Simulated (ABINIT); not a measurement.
**Na3P (P6_3/mmc): changed settings of a GW run in ABINIT**

What do changed inputs do to GW on Na3P (P6_3/mmc)?

Main program and level: ABINIT 10.8.3; LDA and many-body steps on it, plane waves.

Most raw output is cut from this account.

**1. Set-up**

The structure is hexagonal, space group P6_3/mmc (No. 194). Conventional cell: a = 4.980 Å, b = 4.980 Å, c = 8.797 Å, α = 90.00°, β = 90.00°, γ = 120.00°. Na has 3 P at 2.88 Å and 6 Na at 3.23 Å nearest. Na has 4 P at 2.93 to 3.23 Å and 7 Na at 2.94 to 3.23 Å nearest. P has 11 Na at 2.88 to 3.23 Å nearest. Farther neighbours are not listed.

The cell and positions come from the Crystallography Open Database and are kept as given unless a step says otherwise.

**2. Screening, 3×3×1 mesh, 95 bands, screening to 87.1 eV**

This step: ABINIT 10.8.3; RPA screening on LDA, plane waves, norm-conserving pseudopotentials.

The RPA dielectric matrix is built and inverted for each q.

Input file run.abi:

```
acell 3*1.0 Angstrom
rprim 
  4.979999999973 0.000000000006 0.000000000000
  -2.489999999992 4.312806510820 0.000000000000
  0.000000000000 0.000000000000 8.797000000000
ntypat 2
znucl 11 15
natom 8
typat 1 1 1 1 1 1 2 2
xred 
  0.000000000000 0.000000000000 0.250000000000
  0.000000000000 0.000000000000 0.750000000000
  0.333333333333 0.666666666667 0.583000000000
  0.666666666667 0.333333333333 0.083000000000
  0.333333333333 0.666666666667 0.917000000000
  0.666666666667 0.333333333333 0.417000000000
  0.333333333333 0.666666666667 0.250000000000
  0.666666666667 0.333333333333 0.750000000000
pp_dirpath "pseudos"
pseudos "Na.upf, P.upf"
ecut 38
ngkpt 3 3 1
nshiftk 1
shiftk 0 0 0
kptopt 1
chksymbreak 0
istwfk *1
occopt 1
irdwfk 1
optdriver 3
nband 95
ecuteps 3.2
inclvkb 2
awtr 1
symchi 1
indata_prefix "in"
outdata_prefix "out"
tmpdata_prefix "tmp"
```

Command:

```console
> OMP_NUM_THREADS=1 mpirun -n 4 abinit run.abi > log
```

Elapsed: 42 s, on 4 MPI ranks of Arm Neoverse N1, shared host; peak memory 1.5 GiB.

Numbers from this step:

```
ε∞ with local fields, on this mesh, along the program's q direction : 211.3
the same without local fields                                       : 241.9
plasma frequency                                                    : 21.61 eV
plane waves in the screening matrix                                 : 337
```

Local fields lower ε∞ by 13 %. The value itself is an artefact of the mesh, where one narrow direct gap carries too much weight.

**3. Base**

The self-energy is evaluated for the states that the input lists, and the levels follow from it, in one-shot runs by the linearised quasiparticle equation.

This step: G0W0 on LDA, plane waves, norm-conserving pseudopotentials.

run.abi: that of step 2 with these lines changed.

```diff
@@ -29,8 +29,15 @@
 irdwfk 1
-optdriver 3
+optdriver 4
 nband 95
+gwcalctyp 0
+ecutsigx 38
+symsigma 1
+nkptgw 1
+kptgw 
+  0.0000000000 0.0000000000 0.0000000000
+bdgw 
+  31 34
 ecuteps 3.2
-inclvkb 2
-awtr 1
-symchi 1
+irdscr 1
+ppmodel 1
 indata_prefix "in"
```

The job ended after 8.7 s (4 MPI ranks; peak memory 1.1 GiB; 34 s of CPU time).

This step gave:

| Quantity | Value |
| --- | --- |
| G0W0 gap on the points computed | 0.796 eV |
| starting gap on the mesh | 0.3293 eV |
| k of the valence top | 0, 0, 0 |
| k of the conduction bottom | 0, 0, 0 |
| Z at the valence top | 0.724 |
| Z at the conduction bottom | 0.761 |
| least direct G0W0 gap on the computed points | 0.796 eV |

The gap on the mesh goes from 0.33 eV to 0.80 eV, a correction of +0.47 eV.

**4. Scissors in G**

run.abi: that of step 3 with these lines changed.

```diff
@@ -42,2 +42,3 @@
 ppmodel 1
+mbpt_sciss 1.0 eV
 indata_prefix "in"
```

The job ended after 8.7 s (4 MPI ranks; peak memory 1.1 GiB).

Numbers from this step:

| Item | Value |
| --- | --- |
| G0W0 gap on the points computed | 0.9360 eV |
| starting gap on the mesh | 0.3293 eV |
| k of the valence top | 0, 0, 0 |
| k of the conduction bottom | 0, 0, 0 |
| Z at the valence top | 0.728 |
| Z at the conduction bottom | 0.765 |
| least direct G0W0 gap on the computed points | 0.9360 eV |

**5. Fewer bands in the self-energy**

run.abi: that of step 4 with these lines changed.

```diff
@@ -30,3 +30,3 @@
 optdriver 4
-nband 95
+nband 38
 gwcalctyp 0
@@ -42,3 +42,2 @@
 ppmodel 1
-mbpt_sciss 1.0 eV
 indata_prefix "in"
```

Run time: 6.9 s. Hardware: 4 MPI ranks; peak memory 1.1 GiB; 27 s of CPU time.

Numbers from this step:

```yaml
g0w0_gap_on_the_points_computed: 0.4510 eV
starting_gap_on_the_mesh: 0.3293 eV
k_of_the_valence_top: 0, 0, 0
k_of_the_conduction_bottom: 0, 0, 0
z_at_the_valence_top: 0.756
z_at_the_conduction_bottom: 0.787
least_direct_g0w0_gap_on_the_computed_points: 0.4510 eV
```

**6. Exchange cutoff**

run.abi: that of step 5 with these lines changed.

```diff
@@ -30,5 +30,5 @@
 optdriver 4
-nband 38
+nband 95
 gwcalctyp 0
-ecutsigx 38
+ecutsigx 11.4
 symsigma 1
```

Wall time 8.1 s (4 MPI ranks); peak memory 0.99 GiB; 32 s of CPU time.

Numbers from this step:

| Quantity | Value |
| --- | --- |
| G0W0 gap on the points computed | 0.8440 eV |
| starting gap on the mesh | 0.3293 eV |
| k of the valence top | 0, 0, 0 |
| k of the conduction bottom | 0, 0, 0 |
| Z at the valence top | 0.724 |
| Z at the conduction bottom | 0.761 |
| least direct G0W0 gap on the computed points | 0.8440 eV |

**7. Broadening of the poles**

run.abi: that of step 6 with these lines changed.

```diff
@@ -32,3 +32,3 @@
 gwcalctyp 0
-ecutsigx 11.4
+ecutsigx 38
 symsigma 1
@@ -42,2 +42,3 @@
 ppmodel 1
+zcut 0.01 eV
 indata_prefix "in"
```

Run time: 8.7 s. Hardware: 4 MPI ranks; peak memory 1.1 GiB.

This step gave:

* G0W0 gap on the points computed: 0.796 eV
* starting gap on the mesh: 0.3293 eV
* k of the valence top: 0, 0, 0
* k of the conduction bottom: 0, 0, 0
* least direct G0W0 gap on the computed points: 0.796 eV

Against G0W0 in ABINIT (3×3×1 mesh, 95 bands, screening to 87.1 eV, Godby-Needs plasmon pole), the gap moves by +0.000 eV.

**8. Contour deformation on a plasmon-pole file**

run.abi: that of step 7 with these lines changed.

```diff
@@ -31,3 +31,3 @@
 nband 95
-gwcalctyp 0
+gwcalctyp 2
 ecutsigx 38
@@ -41,4 +41,2 @@
 irdscr 1
-ppmodel 1
-zcut 0.01 eV
 indata_prefix "in"
```

It took 5.8 s on 4 MPI ranks; peak memory 0.29 GiB.

The run stopped with an error after 5.8 s.

The fault put into this input: contour deformation on a plasmon-pole file.

**9. Point off the mesh**

run.abi: that of step 8 with these lines changed.

```diff
@@ -31,3 +31,3 @@
 nband 95
-gwcalctyp 2
+gwcalctyp 0
 ecutsigx 38
@@ -36,7 +36,8 @@
 kptgw 
-  0.0000000000 0.0000000000 0.0000000000
+  0.137 0.291 0
 bdgw 
-  31 34
+  32 33
 ecuteps 3.2
 irdscr 1
+ppmodel 1
 indata_prefix "in"
```

Wall time 3.5 s (4 MPI ranks); peak memory 0.2 GiB.

The run stopped with an error after 3.5 s.

The program's words: k-point [ 1.3700E-01,  2.9100E-01,  0.0000E+00]  not in the list of k points treated in the preparatory SCF run. Change kptgw, or shiftk of previous run.

The fault put into this input: point off the mesh.

**10. The runs together**

Times are wall times on 4 MPI ranks of Arm Neoverse N1, shared host, good to a factor of about two. A run's time includes the screening step that it read.

```
                           run   mesh  bands  screening cutoff (eV)  DFT gap (eV)  gap on the mesh (eV)  direct (eV)  ε∞ used  time
                          base  3×3×1     95                   87.1         0.329                 0.796        0.796   211.32  51 s
                 scissors in G  3×3×1     95                   87.1         0.329                 0.936        0.936   211.32  51 s
fewer bands in the self-energy  3×3×1     38                   87.1         0.329                 0.451        0.451   211.32  49 s
               exchange cutoff  3×3×1     95                   87.1         0.329                 0.844        0.844   211.32  50 s
       broadening of the poles  3×3×1     95                   87.1         0.329                 0.796        0.796   211.32  51 s
```

**11. What came out**

* base: 0.796 eV
* scissors in G: 0.936 eV
* fewer bands in the self-energy: 0.451 eV
* exchange cutoff: 0.844 eV
* broadening of the poles: 0.796 eV
* known limits: not at the basis limit; screening runs away on this mesh; coarse k mesh

Scissors in G: +0.140 eV against base (keys changed: mbpt_sciss). Fewer bands in the self-energy: −0.345 eV against base (keys changed: nband). Exchange cutoff: +0.048 eV against base (keys changed: ecutsigx). Broadening of the poles: no change against base (keys changed: zcut). Bands and cutoff are finite, so the gap is not at the basis limit. The miss can reach some tenths of an eV and take either sign; the mesh is an error of its own. In the G0W0 runs levels were corrected at 1 k point alone, so a gap called «on the mesh» is the least over those, and an edge elsewhere would be missed. The 3×3×1 mesh is coarse for this cell, which bears on the long-range parts of exchange and screening. For the LDA start: On this mesh the RPA ε∞ passes 90, more than nearly any semiconductor shows; a coarse mesh does this where one point with a narrow direct gap carries much weight. The screening is then too strong, and the G0W0 gap should not be taken as the material's.

[Paths, hosts, dates, memory and timing lines, banners, echoed tables and standing remarks are left out of the program output.]

[Logs are printed without paths, hosts, clocks, repeated set-up lines and the standing remarks that a program may print on its own settings, such as how far it seeks lower states.]

[Runs of the session that timed out or met a known fault of the program may be left out.]

[Hosts, paths, dates, database ids (printed as entryN), source tags and the programs' standing remarks are cut or masked in the printed files.]

[G0W0 gaps are taken among the corrected bands and points alone; a level outside them can change the order at an edge.]

[Where the unnamed code stands beside ABINIT at settings called matched, ABINIT's density can come from a denser mesh and the files from another edition; pairs whose starting gaps differed by over 0.03 eV were left out, so agreement reads better than it is.]
